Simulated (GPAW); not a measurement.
# A GW chain in GPAW: CaMoO4 (I4_1/a), part 2 of 2

Wanted: ground state, empty states, screening and self-energy for CaMoO4 (I4_1/a).

GPAW 26.7.0; LDA and many-body steps on it, plane waves. Known limits of the many-body steps: not at the basis limit; no spin-orbit coupling.

So far. Step 2 (Ground state): The gap is direct, at Γ. The pressure of -13 GPa says that this functional would shrink the cell; it is kept. Step 3 (Bands along the symmetry lines): The gap is 3.354 eV, as in the run before at this level.

## (4) Empty states on the mesh, 4×4×4 mesh, 726 bands

Level of this step: DFT, LDA, plane waves, PAW (GPAW).

The sums over transitions need many empty states on a uniform mesh; this step solves for them.

Input file run.py:

```python
import json
import numpy as np
from gpaw.mpi import world
from gpaw import GPAW

calc = GPAW('gs.gpw').fixed_density(kpts={'size': (4, 4, 4), 'gamma': True},
    parallel={'domain': 1, 'band': 1},
    txt='nscf.txt')
calc.diagonalize_full_hamiltonian(nbands=726)
calc.write('full.gpw', mode='all')
res = {}
kpts = calc.get_ibz_k_points()
res['kpts'] = kpts
res['eigenvalues'] = [calc.get_eigenvalues(kpt=k) for k in range(len(kpts))]
res['n_electrons'] = calc.get_number_of_electrons()

if world.rank == 0:
    with open('result.json', 'w') as f:
        json.dump(res, f, default=lambda x: x.tolist())
```

The run is started by

```bash
> mpirun -n 8 gpaw python run.py
```

Numbers of over 12 decimals in the logs are rounded to 6 here.

Output:

```text
Diagonalizing LCAO Hamiltonian
Converting LCAO to pw mode
convergence criteria:
- Maximum integral of absolute [eigenst]ate change: 4e-08 eV^2 / valence electron
maximum number of iterations: 100

SCF iterations
|iter     |     time |      energy | eigst |  dens |
|iter:   1|  |             | +0.86 |       |
|iter:   2|  |             | -0.23 |       |
|iter:   3|  |             | -0.82 |       |
[...]
|iter:  22|  |             | -7.22 |       |
|iter:  23|  |             | -7.34 |       |
|iter:  24|  |             | -7.44c|       |
SCF steps: 24
  __  _  _
 | _ |_)|_||  |
 |__||  | ||/\| - 26.7.0

Input parameters:
  mode=PW(ecut=600.0),
  convergence={'density': 1e-06, 'bands': -3},
  gpts=array([40, 40, 40]),
  kpts=MonkhorstPack(size=(4, 4, 4), gamma=True),
  maxiter=100,
  nbands=60,
  occupations=Occupations(name='fermi-dirac', width=0.001, fixmagmom=False),
  parallel={'domain': 1, 'band': 1},
  xc=XC(name='LDA')
Matrix size: 5183x5183
# Writing to full.gpw (mode='all')
  [... matrices ...]

timing:  # [seconds]
  Total: 476.229  # ━━━━━━━━━━━━━━━━━━━━━━━━━━━━━━━━━━━━━━━━━━━━━━━━━━━━━━━━━
```

It took 9.3 min on 8 MPI ranks of Arm Neoverse V1, shared host; peak memory 19 GiB.

Numbers from this step:

```yaml
gap: 3.354 eV
k_of_the_valence_top: 0, 0, 0
k_of_the_conduction_bottom: 0, 0, 0
least_direct_gap: 3.354 eV
k_points_computed: 14
lowest_point_of_the_top_converged_band_above_the_valence_top: 145.5503 eV
```

On this mesh the gap is 3.354 eV.

## (5) Screening and self-energy, 4×4×4 mesh, 117 bands, screening to 48 eV

Now the one-shot GW correction: screening in the RPA, then the self-energy of the levels asked for.

This step: G0W0 on LDA, plane waves, PAW.

Input file run.py:

```python
import json
import numpy as np
from gpaw.mpi import world
from gpaw.response.g0w0 import G0W0

gw = G0W0('full.gpw',
    filename='gw',
    kpts=[0],
    bands=(46, 50),
    ecut=48,
    nbands=117,
    integrate_gamma='WS',
    ppa=True)
gw.calculate()
res = {mode: {k: v for k, v in r.items() if k != 'sigma_eskwn'}
       for mode, r in gw.all_results.items()}

if world.rank == 0:
    with open('result.json', 'w') as f:
        json.dump(res, f, default=lambda x: x.tolist())
```

The run is started by

```bash
> mpirun -n 8 gpaw python run.py
```

Output:

```text
Using integrator: PointIntegrator
FrequencyGridDescriptor(from 0.000+0.000j to 0.000+27.211j eV, 2 points)
Nonperiodic BCs:  [False False False]
Using integrator: PointIntegrator
FrequencyGridDescriptor(from 0.000+0.000j to 0.000+27.211j eV, 2 points)
Nonperiodic BCs:  [False False False]
  ___  _ _ _
 |   || | | |
 | | || | | |
 |__ ||_____|
 |___|

BZ k-points: Symmetries present (total): 4

  [... matrices ...]
64 k-points: 4 x 4 x 4 Monkhorst-Pack grid + [1/8,1/8,1/8]
14 k-points in the irreducible part of the Brillouin zone
       k-points in crystal coordinates                weights
   0:     0.00000000    0.00000000    0.00000000          1/64
   1:     0.25000000   -0.25000000    0.00000000          4/64
   2:     0.25000000   -0.25000000    0.25000000          4/64
   3:     0.25000000    0.00000000    0.00000000          8/64
   4:     0.25000000    0.25000000   -0.25000000          2/64
   5:     0.25000000    0.25000000    0.25000000          2/64
   6:     0.50000000    0.00000000    0.25000000          8/64
   7:     0.50000000    0.00000000    0.50000000          4/64
   8:     0.50000000    0.25000000    0.00000000          8/64
   9:     0.50000000    0.25000000    0.25000000          8/64
          ...
  13:     0.50000000    0.50000000    0.50000000          1/64

Distributing spins, k-points and bands (1 x 1 x 4) over 8 processes
Number of blocks: 1

Quasi particle states:
k-points (IBZ indices): [0]
Band range: (46, 50)
  [... matrices ...]
Computational parameters:
Plane wave cut-off: 48 eV
Number of bands: 117
Coulomb cutoff: None
Broadening: 0.1 eV

fxc modes: GW
Kernel: RPA
Using Godby-Needs plasmon-pole approximation:
  Fitting energy: i*E0, E0 = 1.000 Hartree
Summing all q:

Calculating screened Coulomb potential
No Coulomb truncation
FrequencyGridDescriptor(from 0.000+0.000j to 0.000+27.211j eV, 2 points)
Removing empty qpoint cache files...

Calculating chi0 body with:
    Ground state adapter containing:
    Number of spins: 1
    Number of kpoints: 64
    Number of irreducible kpoints: 14
    Number of completely occupied states: 48
    Number of partially occupied states: 48
    Occupied states memory: 46.875 M / cpu

    Linear response parametrization:
    q_c: [0.0, 0.0, 0.0]
    Number of frequency points: 2
    Planewave cutoff: 48.0
    Number of bands: 117
    Number of planewaves: 107
    Broadening (eta): 1e-06
    comm.size: 8
    kncomm.size: 8
    blockcomm.size: 1

    Memory estimate of potentially large arrays:
        chi0_wGG: 0.349396 M / cpu
Integrating chi0 body.

Symmetries of q_c:
    Direct symmetries (Uq -> q): 4
    Indirect symmetries (TUq -> q): 4
In total 8 allowed symmetries.

  [... matrices ...]
14 groups of equivalent kpoints. 78.125% reduction.

Integral kind: response function
Integrating chi0 head and wings.

Symmetries of q_c:
    Direct symmetries (Uq -> q): 4
    Indirect symmetries (TUq -> q): 4
In total 8 allowed symmetries.

  [... matrices ...]
14 groups of equivalent kpoints. 78.125% reduction.

Integral kind: response function wings

Calculating chi0 body with:
    Ground state adapter containing:
    Number of spins: 1
    Number of kpoints: 64
    Number of irreducible kpoints: 14
    Number of completely occupied states: 48
    Number of partially occupied states: 48
    Occupied states memory: 46.875 M / cpu

    Linear response parametrization:
[... the further q-points ...]

Results:
f:      Occupation numbers
eps:     KS-eigenvalues [eV]
vxc:     KS vxc [eV]
exx:     Exact exchange [eV]
sigma:   Self-energies [eV]
dsigma:  Self-energy derivatives
Z:       Renormalization factors
qp:      QP-energies [eV]

k-point 0 (0): (0.000, 0.000, 0.000)                GW
band       f     eps     vxc     exx   sigma  dsigma       Z      qp
                                                                   GW
  46   1.000   3.598 -21.044 -25.769   4.703  -0.285   0.778   3.581
  47   1.000   3.598 -21.044 -25.769   4.703  -0.285   0.778   3.581
  48   0.000   6.952 -21.411 -15.270  -2.861  -0.221   0.819   9.638
  49   0.000   7.383 -21.859 -15.778  -2.726  -0.223   0.817  10.125
```

Elapsed: 9 min, on 8 MPI ranks; peak memory 7.2 GiB; 61 min of CPU time.

This step gave:

```yaml
g0w0_gap_on_the_points_computed: 6.057 eV
least_direct_g0w0_gap_on_the_computed_points: 6.057 eV
z_at_the_valence_top: 0.7782
z_at_the_conduction_bottom: 0.8188
starting_gap_on_the_mesh: 3.354 eV
k_of_the_valence_top: 0, 0, 0
k_of_the_conduction_bottom: 0, 0, 0
```

The gap on the mesh goes from 3.35 eV to 6.06 eV, a correction of +2.70 eV.

Limits: finite bands, cutoff and mesh; no spin-orbit coupling. v1 is the top filled band, c1 the lowest empty one. Levels before and after the correction, in eV, zero at the valence-band top of each column:

|  | conduction bottom | valence top |
| --- | --- | --- |
| Kohn-Sham | 3.35 | 0.00 |
| G0W0 | 6.06 | 0.00 |

|  | level | energy (eV) |
| --- | --- | --- |
| Kohn-Sham | Γ v2-v1 | 0.000 |
| Kohn-Sham | Γ c1 | 3.354 |
| Kohn-Sham | Γ c2 | 3.785 |
| G0W0 | Γ v2-v1 | 0.000 |
| G0W0 | Γ c1 | 6.057 |
| G0W0 | Γ c2 | 6.544 |

## (6) Where the time went

Times are wall times on 8 MPI ranks of Arm Neoverse V1, shared host, good to a factor of about two.

| step | time | share | memory (GiB) |
| --- | --- | --- | --- |
| ground state | 3.7 min | 13 % | 2.0 |
| bands along the symmetry lines | 5.3 min | 19 % | 3.0 |
| empty states on the mesh | 9.3 min | 34 % | 19 |
| screening and self-energy | 9 min | 33 % | 7.2 |

## (7) What came out

```yaml
lda_gap: 3.35 eV, direct
g0w0_gap_on_the_mesh: 6.06 eV
gw_settings: 4×4×4 mesh, 117 bands, screening to 48 eV, Godby-Needs plasmon pole
known_limits: not at the basis limit; no spin-orbit coupling
```

In words: G0W0 moves the gap on the mesh from 3.35 eV to 6.06 eV (+2.70 eV), with Z of 0.78 and 0.82 at the edges. Only 1 of the mesh's irreducible points was corrected, so a valley elsewhere could overtake. Against experiment, by G0W0@LDA: the direct gap of 6.06 eV lies +1.56 eV from the measured 4.5 ± 0.05 eV (direct, 2017). An exciton line or allowed optical edge lies below the quasiparticle gap by the binding energy; a forbidden edge can push the onset above it. The calculation has static nuclei and no excitons; a measured gap holds zero-point and thermal motion, which mostly lowers it. A miss this large is more than these effects usually give: tightly bound excitons can cover part of it, absorption edges can read low, one-shot GW can overshoot, and the runs shown don't tell these apart. Bands and cutoff are finite, so the gap is not at the basis limit. The miss can reach some tenths of an eV and take either sign; the mesh is an error of its own. These stock PAW sets were not made for GW. In the G0W0 run levels were corrected at 1 k point alone, so a gap called «on the mesh» is the least over those, and an edge elsewhere would be missed. The many-body steps are scalar-relativistic: spin-orbit coupling is not in them.

[Paths, hosts, dates, memory and timing lines, banners, echoed tables and standing remarks are left out of the program output.]

[Logs are printed without paths, hosts, clocks, repeated set-up lines and the standing remarks that a program may print on its own settings, such as how far it seeks lower states.]

[Runs of the session that timed out or met a known fault of the program may be left out.]

[Hosts, paths, dates, database ids (printed as entryN), source tags and the programs' standing remarks are cut or masked in the printed files.]
